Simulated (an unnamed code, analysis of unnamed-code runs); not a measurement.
# The vacancy V_Al in AlAs (F-43m) at charge −1

One charge state (−1) of a vacancy in AlAs (F-43m), run in a cell of 64 host atoms with 1 Al taken out.

Calculated with the unnamed code; plane-wave PAW DFT, PBE; relaxation and single points of a defect supercell at fixed charge in a uniform background.

### 1. The starting structure

The cell holds 63 atoms: 31 Al and 32 As. Cell: a = 11.456 Å, b = 11.456 Å, c = 11.456 Å, α = 90.0°, β = 90.0°, γ = 90.0°. It derives from AlAs (space group F-43m). Nearest the centre at fractional (0.500, 0.500, 0.500): As8 at 2.48 Å, As31 at 2.48 Å, As53 at 2.48 Å, As46 at 2.48 Å, Al58 at 4.05 Å, Al59 at 4.05 Å, Al57 at 4.05 Å, Al19 at 4.05 Å. The cell carries charge −1.

Known beforehand: the electronic dielectric constant, 9.50, and the static one, 11.56, from a response run on this crystal (DFPT, PBE) at that run's own cell.

The cell's shortest repeat is 11.5 Å.

The total moment is held at 2 μB.

### 2. Relaxing the atoms, PBE

Each atom starts 0.05 Å or so off its site in a random direction: a symmetric start keeps its symmetry, and would miss off-centre moves and Jahn–Teller distortions. Forces are taken at the zone centre alone. The cell holds 1 electron more than the neutral one, with a uniform background that keeps it neutral on the whole. The moment is locked at 2 μB to get this spin state; other moments, where tried, are runs of their own.

qm1_M2.relax_smeared/input.yaml reads:

```yaml
crystal:
  lattice:
    - [11.45576723, 0.0, 0.0]
    - [0.0, 0.0, -11.45576723]
    - [0.0, 11.45576723, 0.0]
  atoms:
    - { symbol: Al, position: [0.0, 0.0, 0.0] }
    - { symbol: Al, position: [0.0, 0.25, 0.25] }
    - { symbol: Al, position: [0.25, 0.0, 0.25] }
    - { symbol: Al, position: [0.25, 0.25, 0.0] }
    - { symbol: As, position: [0.125, 0.125, 0.375] }
    - { symbol: As, position: [0.125, 0.375, 0.125] }
    - { symbol: As, position: [0.375, 0.125, 0.125] }
    - { symbol: As, position: [0.375, 0.375, 0.375] }
    - { symbol: Al, position: [0.0, 0.0, 0.5] }
    - { symbol: Al, position: [0.0, 0.25, 0.75] }
    - { symbol: Al, position: [0.25, 0.0, 0.75] }
    - { symbol: Al, position: [0.25, 0.25, 0.5] }
    - { symbol: As, position: [0.125, 0.125, 0.875] }
    - { symbol: As, position: [0.125, 0.375, 0.625] }
    - { symbol: As, position: [0.375, 0.125, 0.625] }
    - { symbol: As, position: [0.375, 0.375, 0.875] }
    - { symbol: Al, position: [0.0, 0.5, 0.0] }
    - { symbol: Al, position: [0.0, 0.75, 0.25] }
    - { symbol: Al, position: [0.25, 0.5, 0.25] }
    - { symbol: Al, position: [0.25, 0.75, 0.0] }
    - { symbol: As, position: [0.125, 0.625, 0.375] }
    - { symbol: As, position: [0.125, 0.875, 0.125] }
    - { symbol: As, position: [0.375, 0.625, 0.125] }
    - { symbol: As, position: [0.375, 0.875, 0.375] }
    - { symbol: Al, position: [0.0, 0.5, 0.5] }
    - { symbol: Al, position: [0.0, 0.75, 0.75] }
    - { symbol: Al, position: [0.25, 0.5, 0.75] }
    - { symbol: Al, position: [0.25, 0.75, 0.5] }
    - { symbol: As, position: [0.125, 0.625, 0.875] }
    - { symbol: As, position: [0.125, 0.875, 0.625] }
    - { symbol: As, position: [0.375, 0.625, 0.625] }
    - { symbol: As, position: [0.375, 0.875, 0.875] }
    - { symbol: Al, position: [0.5, 0.0, 0.0] }
    - { symbol: Al, position: [0.5, 0.25, 0.25] }
    - { symbol: Al, position: [0.75, 0.0, 0.25] }
    - { symbol: Al, position: [0.75, 0.25, 0.0] }
    - { symbol: As, position: [0.625, 0.125, 0.375] }
    - { symbol: As, position: [0.625, 0.375, 0.125] }
    - { symbol: As, position: [0.875, 0.125, 0.125] }
    - { symbol: As, position: [0.875, 0.375, 0.375] }
    - { symbol: Al, position: [0.5, 0.0, 0.5] }
    - { symbol: Al, position: [0.5, 0.25, 0.75] }
    - { symbol: Al, position: [0.75, 0.0, 0.75] }
    - { symbol: Al, position: [0.75, 0.25, 0.5] }
    - { symbol: As, position: [0.625, 0.125, 0.875] }
    - { symbol: As, position: [0.625, 0.375, 0.625] }
    - { symbol: As, position: [0.875, 0.125, 0.625] }
    - { symbol: As, position: [0.875, 0.375, 0.875] }
    - { symbol: Al, position: [0.5, 0.5, 0.0] }
    - { symbol: Al, position: [0.5, 0.75, 0.25] }
    - { symbol: Al, position: [0.75, 0.5, 0.25] }
    - { symbol: Al, position: [0.75, 0.75, 0.0] }
    - { symbol: As, position: [0.625, 0.625, 0.375] }
    - { symbol: As, position: [0.625, 0.875, 0.125] }
    - { symbol: As, position: [0.875, 0.625, 0.125] }
    - { symbol: As, position: [0.875, 0.875, 0.375] }
    - { symbol: Al, position: [0.5, 0.75, 0.75] }
    - { symbol: Al, position: [0.75, 0.5, 0.75] }
    - { symbol: Al, position: [0.75, 0.75, 0.5] }
    - { symbol: As, position: [0.625, 0.625, 0.875] }
    - { symbol: As, position: [0.625, 0.875, 0.625] }
    - { symbol: As, position: [0.875, 0.625, 0.625] }
    - { symbol: As, position: [0.875, 0.875, 0.875] }
  host:
    repeats: [2, 2, 2]
    atoms:
      - { symbol: Al, position: [0.0, 0.0, 0.0] }
      - { symbol: Al, position: [0.0, 0.5, 0.5] }
      # ... 6 more atoms of the perfect host
total_charge: -1
basis:
  ecutwfc: 420
  xc_grid: 2
hamiltonian:
  xc: pbe
kpoints:
  mp_grid: { grid: [1, 1, 1] }
magnetization:
  spin_polarized: true
  initial_magnetization: 2
  spin_locking: { lock_magnetization: hard }
scf:
  occupations: { method: fermi_dirac, width: 0.01 }
  max_iter: 60
output:
  forces: true
  charged_corrections:
    epsilon: 9.5
    static_epsilon: 11.56
    defect_position: [0.5, 0.5, 0.5]
relax:
  f_tol: 0.01
  max_steps: 80
  random_displacement: { amplitude: 0.05, seed: 4180 }
checkpoint:
  write: "../qm1_M2.relax_smeared.run"
  compress: false
  write_wavefunctions: true
  write_every: 100000
```

On the command line:

```sh
dft run input.yaml --threads 4 --pin off --max-ram 14131MiB --backend cpu --events-out ev --progress --plain --runs-dir out
```

Numbers of over 12 decimals in the logs are rounded to 6 here.

The program printed:

```text
[... repeated set-up lines and file paths are left out, and long positions are rounded to six places ...]
Engine: dft, aarch64-unknown-linux-gnu
Pseudopotentials: kind: paw
Pseudopotential: Al, paw, valence charge 3, recommended cutoff 420 eV (normal), Al.paw
Pseudopotential: As, paw, valence charge 15, recommended cutoff 420 eV (normal), As.paw
Functional definition: PBE
  parameter kappa = 0.804
  parameter beta = 0.066725
  exchange = pbe_x(kappa = kappa, mu = beta*pi^2/3)
  correlation = pbe_c(beta = beta)
Crystal: 63 atoms, lattice volume = 1503.393 Å³
Basis set: ecut = 420 eV, 29423 PW (Γ), exchange–correlation on 160×160×160 points (8 copies of the dense FFT grid, shifted against one another)
Bands: 351, of which v1, the nominal top of the filled ones, is band 287 counted from 1 (286 counted from 0)
Symmetry: 1 space group operations
k-points: 1
Non-local potential: Al, projectors of the file, l = 0: 2, l = 1: 2, l = 2: 1
Non-local potential: As, projectors of the file, l = 0: 2, l = 1: 2, l = 2: 3, l = 3: 1
PAW form: soft (Blöchl's): semilocal exchange-correlation on the pseudo side does not see the compensation charge
PAW one-centre angular grid: Al, 110 points (default); XC on 64 Gauss nodes
PAW one-centre angular grid: As, 590 points (default); XC on 64 Gauss nodes
Initial density: superposition of atomic densities (chi_scale 0.1, normalization cell)
Starting moments: Σ|m| = 2 μB on 63 of 63 sites
Initial wavefunctions: pseudopotential atomic-orbital guess
Functional: x = pbe(κ = 0.804, μ = 0.219515), c = pbe(β = 0.066725)
SCF iter   1: F=—  HF=-172080.923374 eV  |F-HF|=—  |Δ(HF+E_count)|=         —  Δρ=1.92e-2 (↑1.92e-2 ↓1.83e-2)  dr2=2.66e1  dr2_m=1.16e-1  M=2.000 μB ∫|m|=2.020 μB  β_m=0.30  ethr=3.10e-3  ⟨swp⟩=6.0  Hψ=2688  notcnv=0  defer=20
preconditioner: auto → Resta (q_TF=auto, 2.324 Å⁻¹)  ε∞=4.2  [insulator: Δε(μ)=0.034 eV  Ē_g=8.481 eV  σ=0.010 eV  W_gap=0.69  n_scr=304 (ndim 8)  ℏωp=15.3 eV  f_vac=0.000  D(μ)=27.24/eV (n_scr^D=146)  ε∞_Penn≈4.2]
spin=Collinear: Resta preconditioning applied to the charge; magnetization (m = ρ↑ − ρ↓) channel mixes plain (no charge-response kernel on spin).
SCF iter   2: F=—  HF=-172078.199754 eV  |F-HF|=—  |Δ(HF+E_count)|=    2.72e0  Δρ=1.43e-2 (↑1.43e-2 ↓1.39e-2)  dr2=1.43e1  dr2_m=7.44e-2  M=2.000 μB ∫|m|=2.028 μB  β_m=0.65  ethr=3.10e-3  ⟨swp⟩=1.0  Hψ=808  notcnv=0  defer=46
SCF iter   3: F=—  HF=-172075.515201 eV  |F-HF|=—  |Δ(HF+E_count)|=    2.68e0  Δρ=5.96e-3 (↑3.35e-3 ↓5.96e-3)  dr2=1.67e0  dr2_m=9.65e-2  M=2.000 μB ∫|m|=2.141 μB  β_m=0.61  ethr=2.49e-3  ⟨swp⟩=2.0  Hψ=1165  notcnv=0  defer=80
SCF iter   4: F=—  HF=-172075.435634 eV  |F-HF|=—  |Δ(HF+E_count)|=   7.96e-2  Δρ=1.79e-3 (↑1.54e-3 ↓1.79e-3)  dr2=4.22e-1  dr2_m=4.21e-3  M=2.000 μB ∫|m|=2.141 μB  β_m=0.81  ethr=2.90e-4  ⟨swp⟩=2.0  Hψ=1112  notcnv=0  defer=118
SCF iter   5: F=—  HF=-172075.545834 eV  |F-HF|=—  |Δ(HF+E_count)|=   1.10e-1  Δρ=3.51e-3 (↑5.87e-4 ↓3.51e-3)  dr2=6.98e-1  dr2_m=4.21e-2  M=2.000 μB ∫|m|=2.174 μB  β_m=0.72  ethr=7.36e-5  ⟨swp⟩=2.0  Hψ=1158  notcnv=0  defer=118
SCF iter   6: F=—  HF=-172075.528739 eV  |F-HF|=—  |Δ(HF+E_count)|=   1.71e-2  Δρ=2.01e-3 (↑3.77e-4 ↓2.01e-3)  dr2=2.74e-1  dr2_m=1.34e-2  M=2.000 μB ∫|m|=2.152 μB  β_m=0.84  ethr=7.36e-5  ⟨swp⟩=2.0  Hψ=884  notcnv=0  defer=118
SCF iter   7: F=—  HF=-172075.534410 eV  |F-HF|=—  |Δ(HF+E_count)|=   5.67e-3  Δρ=2.06e-3 (↑2.54e-4 ↓2.06e-3)  dr2=3.06e-1  dr2_m=1.36e-2  M=2.000 μB ∫|m|=2.147 μB  β_m=0.61  ethr=4.78e-5  ⟨swp⟩=2.5  Hψ=832  notcnv=0  defer=118
SCF iter   8: F=—  HF=-172075.525216 eV  |F-HF|=—  |Δ(HF+E_count)|=   9.19e-3  Δρ=1.22e-3 (↑1.71e-4 ↓1.22e-3)  dr2=8.93e-2  dr2_m=5.23e-3  M=2.000 μB ∫|m|=2.142 μB  β_m=0.56  ethr=4.78e-5  ⟨swp⟩=2.0  Hψ=705  notcnv=0  defer=118
SCF iter   9: F=—  HF=-172075.524520 eV  |F-HF|=—  |Δ(HF+E_count)|=   6.96e-4  Δρ=7.21e-4 (↑1.13e-4 ↓7.21e-4)  dr2=3.19e-2  dr2_m=1.83e-3  M=2.000 μB ∫|m|=2.140 μB  β_m=0.60  ethr=1.56e-5  ⟨swp⟩=1.5  Hψ=587  notcnv=0  defer=118
SCF iter  10: F=—  HF=-172075.525035 eV  |F-HF|=—  |Δ(HF+E_count)|=   5.15e-4  Δρ=6.12e-4 (↑8.45e-5 ↓6.12e-4)  dr2=2.76e-2  dr2_m=1.22e-3  M=2.000 μB ∫|m|=2.140 μB  β_m=0.46  ethr=5.55e-6  ⟨swp⟩=2.0  Hψ=786  notcnv=0  defer=118
SCF iter  11: F=—  HF=-172075.524656 eV  |F-HF|=—  |Δ(HF+E_count)|=   3.79e-4  Δρ=2.66e-4 (↑4.91e-5 ↓2.66e-4)  dr2=5.24e-3  dr2_m=2.25e-4  M=2.000 μB ∫|m|=2.139 μB  β_m=0.59  ethr=4.81e-6  ⟨swp⟩=1.0  Hψ=584  notcnv=0  defer=118
SCF iter  12: F=—  HF=-172075.524777 eV  |F-HF|=—  |Δ(HF+E_count)|=   1.21e-4  Δρ=5.43e-5 (↑1.70e-5 ↓5.43e-5)  dr2=2.09e-4  dr2_m=9.36e-6  M=2.000 μB ∫|m|=2.139 μB  β_m=0.77  ethr=9.14e-7  ⟨swp⟩=1.0  Hψ=584  notcnv=0  defer=118
SCF iter  13: F=—  HF=-172075.524808 eV  |F-HF|=—  |Δ(HF+E_count)|=   3.12e-5  Δρ=1.77e-5 (↑4.51e-6 ↓1.77e-5)  dr2=2.11e-5  dr2_m=9.98e-7  M=2.000 μB ∫|m|=2.138 μB  β_m=0.70  ethr=3.63e-8  ⟨swp⟩=2.0  Hψ=842  notcnv=0  defer=118
SCF iter  14: F=—  HF=-172075.524809 eV  |F-HF|=—  |Δ(HF+E_count)|=   7.53e-7  Δρ=5.07e-6 (↑2.04e-6 ↓5.07e-6)  dr2=2.05e-6  dr2_m=7.23e-8  M=2.000 μB ∫|m|=2.138 μB  β_m=0.68  ethr=4.36e-10  ⟨swp⟩=2.0  Hψ=2007  notcnv=0
SCF iter  15: F=—  HF=-172075.524809 eV  |F-HF|=—  |Δ(HF+E_count)|=   4.39e-7  Δρ=6.76e-6 (↑8.23e-7 ↓6.76e-6)  dr2=3.04e-6  dr2_m=1.55e-7  M=2.000 μB ∫|m|=2.138 μB  β_m=0.57  ethr=3.58e-10  ⟨swp⟩=3.0  Hψ=1580  notcnv=0
SCF iter  16: F=—  HF=-172075.524809 eV  |F-HF|=—  |Δ(HF+E_count)|=   3.58e-9  Δρ=3.24e-6 (↑5.61e-7 ↓3.24e-6)  dr2=7.31e-7  dr2_m=3.45e-8  M=2.000 μB ∫|m|=2.138 μB  β_m=0.49  ethr=3.58e-10  ⟨swp⟩=2.0  Hψ=1424  notcnv=0
SCF iter  17: F=-172075.524809 eV  HF=-172075.524809 eV  |F-HF|=8.58e-8  |Δ(HF+E_count)|=   1.99e-8  Δρ=1.40e-6 (↑3.27e-7 ↓1.40e-6)  dr2=1.33e-7  dr2_m=6.44e-9  M=2.000 μB ∫|m|=2.138 μB  ethr=1.27e-10  ⟨swp⟩=2.5  Hψ=1286  notcnv=0
SCF 1 converged in 17 iterations: F = -172075.524809 eV  dr2 = 1.33e-7
  greatest PAW one-centre occupation: 0.999 electrons in one spin orbital (limit 2), on the As atom at site 30 (counted from 0), in its partial waves of l = 2
relax step   1: F+E_penalty+E_count = -172075.52480936 eV  Δ(F+E_penalty+E_count) = +0.000e0 eV  max|allowed force component| = 9.168e-1 eV/Å  Δτ_max = 0.0000 Å  (17 SCF iters, dr2 threshold 2.50e-6 eV, accepted)
[... the SCF cycles and remarks between the steps are left out from here to the last step ...]
relax step   2: F+E_penalty+E_count = -172076.32943272 eV  Δ(F+E_penalty+E_count) = -8.046e-1 eV  max|allowed force component| = 2.243e-1 eV/Å  Δτ_max = 0.1270 Å  (10 SCF iters, dr2 threshold 5.25e-5 eV, accepted)
[...]
relax step   7: F+E_penalty+E_count = -172076.37741468 eV  Δ(F+E_penalty+E_count) = +1.720e-2 eV  max|allowed force component| = 1.607e-1 eV/Å  Δτ_max = 0.1061 Å  (8 SCF iters, dr2 threshold 8.58e-7 eV, rejected (line search))
relax step   8: F+E_penalty+E_count = -172076.39936697 eV  Δ(F+E_penalty+E_count) = -4.754e-3 eV  max|allowed force component| = 3.659e-2 eV/Å  Δτ_max = 0.0530 Å  (8 SCF iters, accepted)
relax step   9: F+E_penalty+E_count = -172076.39925190 eV  Δ(F+E_penalty+E_count) = +1.151e-4 eV  max|allowed force component| = 3.508e-2 eV/Å  Δτ_max = 0.0421 Å  (7 SCF iters, dr2 threshold 7.95e-7 eV, rejected (line search))
relax step  10: F+E_penalty+E_count = -172076.40095775 eV  Δ(F+E_penalty+E_count) = -1.591e-3 eV  max|allowed force component| = 1.174e-2 eV/Å  Δτ_max = 0.0206 Å  (7 SCF iters, accepted)
relax step  11: F+E_penalty+E_count = -172076.40122316 eV  Δ(F+E_penalty+E_count) = -2.654e-4 eV  max|allowed force component| = 6.297e-3 eV/Å  Δτ_max = 0.0132 Å  (7 SCF iters, accepted)
SCF iter   1: F=—  HF=-172076.401465 eV  |F-HF|=—  |Δ(HF+E_count)|=         —  Δρ=2.38e-4 (↑1.05e-4 ↓2.38e-4)  dr2=2.88e-3  dr2_m=2.23e-4  M=2.000 μB ∫|m|=2.173 μB  β_m=0.30  ethr=4.24e-6  ⟨swp⟩=6.0  Hψ=1598  notcnv=0  defer=118
SCF iter   2: F=—  HF=-172076.401321 eV  |F-HF|=—  |Δ(HF+E_count)|=   1.44e-4  Δρ=1.09e-4 (↑7.81e-5 ↓1.09e-4)  dr2=4.28e-4  dr2_m=5.35e-5  M=2.000 μB ∫|m|=2.173 μB  β_m=0.40  ethr=5.02e-7  ⟨swp⟩=1.5  Hψ=814  notcnv=0  defer=118
SCF iter   3: F=—  HF=-172076.401342 eV  |F-HF|=—  |Δ(HF+E_count)|=   2.15e-5  Δρ=5.62e-5 (↑4.36e-5 ↓5.62e-5)  dr2=1.09e-4  dr2_m=1.50e-5  M=2.000 μB ∫|m|=2.173 μB  β_m=0.57  ethr=7.45e-8  ⟨swp⟩=2.0  Hψ=885  notcnv=0  defer=118
SCF iter   4: F=—  HF=-172076.401360 eV  |F-HF|=—  |Δ(HF+E_count)|=   1.78e-5  Δρ=1.33e-5 (↑7.76e-6 ↓1.33e-5)  dr2=1.03e-5  dr2_m=7.03e-7  M=2.000 μB ∫|m|=2.173 μB  β_m=0.58  ethr=1.91e-8  ⟨swp⟩=2.0  Hψ=889  notcnv=0  defer=118
SCF iter   5: F=—  HF=-172076.401357 eV  |F-HF|=—  |Δ(HF+E_count)|=   3.00e-6  Δρ=5.92e-6 (↑4.23e-6 ↓5.92e-6)  dr2=2.19e-6  dr2_m=1.33e-7  M=2.000 μB ∫|m|=2.173 μB  β_m=0.69  ethr=1.79e-9  ⟨swp⟩=2.0  Hψ=911  notcnv=0  defer=118
SCF iter   6: F=—  HF=-172076.401358 eV  |F-HF|=—  |Δ(HF+E_count)|=   5.31e-7  Δρ=1.86e-6 (↑1.67e-6 ↓1.86e-6)  dr2=2.73e-7  dr2_m=1.09e-8  M=2.000 μB ∫|m|=2.173 μB  β_m=0.74  ethr=3.81e-10  ⟨swp⟩=2.0  Hψ=922  notcnv=0  defer=118
SCF iter   7: F=-172076.401358 eV  HF=-172076.401358 eV  |F-HF|=2.47e-9  |Δ(HF+E_count)|=   9.46e-8  Δρ=5.69e-7 (↑4.58e-7 ↓5.69e-7)  dr2=1.98e-8  dr2_m=5.10e-10  M=2.000 μB ∫|m|=2.173 μB  ethr=1.74e-11  ⟨swp⟩=4.0  Hψ=2031  notcnv=0
SCF 12 converged in 7 iterations: F = -172076.401358 eV  dr2 = 1.98e-8
relax step  12: F+E_penalty+E_count = -172076.40135763 eV  Δ(F+E_penalty+E_count) = -1.345e-4 eV  max|allowed force component| = 8.268e-3 eV/Å  Δτ_max = 0.0107 Å  (7 SCF iters, accepted)
NSCF: frozen V_eff on 1 k-points
the band table was solved once a step of the walk had ended and its energy, with any forces and stress, was formed, with the checks that follow a solve (2767 applications of the Hamiltonian). They found nothing against the state; [...]
SCF converged after 7 iterations
Stability checked in part: among states of this total moment the steps that led to this state did not find it unstable. No probe was made; neither looks for a lower state of another moment (fixed_total_moment; see scf.lower_state_search)
Magnetization: 2.0000 μB (288.0000 up, 286.0000 down)
Absolute magnetization: 2.1613 μB (∫|ρ↑−ρ↓|, with the PAW one-centre terms)
Spin contamination: 0.0055 ħ² per cell (⟨S²⟩ above its minimum at these occupations)
Per-site moments (μB) at R_I (Å): [(0.000474174, 1.022014), (0.00013634, 1.022400), (0.00012522, 1.022488), [... 60 left out ...]
Free energy (F): -172076.401358 eV
Harris-Foulkes:  -172076.401358 eV  (|F-HF|=2.47e-9)
Internal energy: -172076.400693 eV  (E = F + TS)
E sigma→0 (E₀):  -172076.401025 eV
Entropy (-TS):   -0.000664 eV (-0.011 meV/atom)
Fermi energy:    6.328703 (↑ 6.774578, ↓ 6.328703) eV
--- Per-component energies (eV) ---
  E_band       = -8763.001101
  E_kinetic    = 4018.783422
  E_local      = -68622.174263  (includes V_loc(G=0)·N_el)
  E_nonlocal   = -21133.565437
  E_hartree    = 36560.072586
  E_xc         = -3763.554257
  E_vxc        = -3430.609023  (∫ρ·V_xc dr)
  E_paw        = -73230.755030  (= ΣΔE_a)
  E_vpaw       = 7284.418446  (= ΣTr[D̂ρ^β])
  E_aug_tail   = 0.000214  (compensation charges beyond the density's cutoff)
  E_ewald      = -45905.207929
  E_smearing   = -0.000664  (= −TS)
  E_closure    = -0.000000  (closes the sum)
  E_deformation_potential = -12.324822  (in the stress; not in F)
  Σ components = -172076.401358   (vs F -172076.401358, Δ=0.00e0)
--- Forces (eV/Å), atoms counted from 1 ---
  atom   1  Al    -0.00013559     0.00033266     0.00061278
  atom   2  Al     0.00053012    -0.00171205    -0.00059070
  [... 5 atoms left out ...]
  atom   8  As     0.00617831    -0.00395496     0.00043818
  [... 3 atoms left out ...]
  atom  12  Al     0.00104843     0.00390578    -0.00102582
  [... 6 atoms left out ...]
  atom  19  Al    -0.00218380    -0.00028685    -0.00491319
  [... 7 atoms left out ...]
  atom  27  Al    -0.00146843     0.00268098    -0.00164395
  atom  28  Al     0.00060808     0.00285294     0.00148212
  [... 2 atoms left out ...]
  atom  31  As     0.00573868    -0.00350217     0.00029739
  [... 12 atoms left out ...]
  atom  44  Al    -0.00099374     0.00122885     0.00053113
  [... 1 atom left out ...]
  atom  46  As    -0.00028869    -0.00309508     0.00310610
  [... 3 atoms left out ...]
  atom  50  Al    -0.00349798    -0.00172767    -0.00094036
  [... 2 atoms left out ...]
  atom  53  As    -0.00201262    -0.00557964    -0.00172866
  [... 10 atoms left out ...]
  max |Σ_I F_I| component: 2.17e-5 eV/Å
--- Charged-cell corrections in eV (Makov–Payne, q = -1.000 e, ε = 11.560) ---
  F (periodic)     = -172076.401358  (uncorrected; the corrections below are reported, never added to it)
  E_corr1          = +0.154257  (monopole, q²α_M/2εL)
  F Makov-Payne    = -172076.247101  (F + E_corr1; no measured alignment; for a localised charge, not one spread in a band: unchecked)
  no potential alignment in this run, which stands beside a crystal: run the host's input off dft write-host-input, and read the two finished runs by dft place-levels (neither reads a slab, a wire or a sheet, whose cell leaves a vacuum)
--- Band table (eV) ---
  k-point 0 ↑: bands = ["-28.5759", "-28.5758", "-28.5743", "-28.5733", [... 343 left out ...] "11.4055", "11.4300", "11.4322", "11.4347"]
  k-point 0 ↓: bands = ["-28.5660", "-28.5659", "-28.5652", "-28.5650", [... 343 left out ...] "11.4182", "11.4390", "11.4413", "11.4427"]
--- Relaxed structure (12 steps of the walk, 10 accepted, 0 SCFs on fresh bases) ---
  F+E_penalty+E_count = -172076.40135763 eV   max|allowed force component| = 8.268e-3 eV/Å
  atoms:
    - { symbol: Al, position: [4.02374470537731e-6, 0.000441, -0.000911] }
    - { symbol: Al, position: [-0.000795, 0.251302, 0.250200] }
    [... 5 atoms left out ...]
    - { symbol: As, position: [0.374886, 0.375477, 0.377814] }
    [... 3 atoms left out ...]
    - { symbol: Al, position: [0.250186, 0.250634, 0.497814] }
    [... 6 atoms left out ...]
    - { symbol: Al, position: [0.253083, 0.499635, 0.251726] }
    [... 7 atoms left out ...]
    - { symbol: Al, position: [0.250070, 0.500850, 0.748774] }
    - { symbol: Al, position: [0.252379, 0.748552, 0.499008] }
    [... 2 atoms left out ...]
    - { symbol: As, position: [0.373634, 0.623781, 0.625121] }
    [... 12 atoms left out ...]
    - { symbol: Al, position: [0.747955, 0.253029, 0.499129] }
    [... 1 atom left out ...]
    - { symbol: As, position: [0.622999, 0.374507, 0.624884] }
    [... 3 atoms left out ...]
    - { symbol: Al, position: [0.508719, 0.744442, 0.255174] }
    [... 2 atoms left out ...]
    - { symbol: As, position: [0.612147, 0.612472, 0.387780] }
    [... 10 atoms left out ...]
```

It took 5.4 min on 4 threads of Arm Neoverse V1, shared host; peak memory 3 GiB; 21 min of CPU time.

The steps of the relaxation:

| step | energy less that of the first step (eV) | largest force component (eV/Å) |
| --- | --- | --- |
| 1 | 0.0000 | 0.9168 |
| 2 | -0.8046 | 0.2243 |
| 3 | -0.8582 | 0.0445 |
| 4 | -0.8597 | 0.0776 |
| 5 | -0.8636 | 0.0479 |
| 6 | -0.8698 | 0.0475 |
| 7 | -0.8526 | 0.1607 |
| 8 | -0.8746 | 0.0366 |
| 9 | -0.8744 | 0.0351 |
| 10 | -0.8761 | 0.0117 |
| 11 | -0.8764 | 0.0063 |
| 12 | -0.8765 | 0.0083 |

Relaxation steps 7, 9 were tried and not accepted.

The atoms that moved most (Å, from the sites as typed, ahead of the random displacement, the mean shift of all atoms taken out):

| atom | dx | dy | dz | length |
| --- | --- | --- | --- | --- |
| As53 | -0.142 | 0.152 | 0.144 | 0.253 |
| Al50 | 0.105 | 0.064 | 0.064 | 0.139 |
| Al51 | -0.062 | 0.064 | -0.105 | 0.138 |
| Al59 | -0.057 | -0.107 | 0.059 | 0.135 |
| Al34 | -0.004 | 0.026 | -0.041 | 0.049 |
| Al19 | 0.040 | 0.025 | 0.005 | 0.047 |
| Al58 | -0.019 | -0.038 | -0.004 | 0.043 |
| Al57 | 0.006 | -0.038 | 0.018 | 0.042 |

The largest force component ends at 0.0083 eV/Å, within the tolerance of 0.01 eV/Å. The energy fell by 0.88 eV, counted from the randomly displaced start.

Neighbours of the ideal centre at the end:

| atom | distance (Å) |
| --- | --- |
| As53 | 2.228 |
| As8 | 2.459 |
| As46 | 2.470 |
| As31 | 2.482 |
| Al51 | 3.963 |
| Al50 | 3.965 |
| Al59 | 3.967 |
| Al58 | 4.003 |
| Al34 | 4.006 |
| Al57 | 4.007 |
| Al44 | 4.009 |
| Al19 | 4.011 |
| Al28 | 4.019 |
| Al42 | 4.035 |
| Al27 | 4.040 |
| Al12 | 4.044 |

(Part 1 of 2 ends here.)

[Logs are printed without paths, hosts, clocks, repeated set-up lines and the standing remarks that a program may print on its own settings, such as how far it seeks lower states.]

[Hosts, paths, dates, database ids (printed as entryN), source tags and the programs' standing remarks are cut or masked in the printed files.]

[A defect's name tells the site on which it was built; relaxed atoms can leave that site.]

[For some hosts the program warned that the k-mesh of the response run may be too coarse for force constants and the static dielectric constant; such warnings are not shown here.]
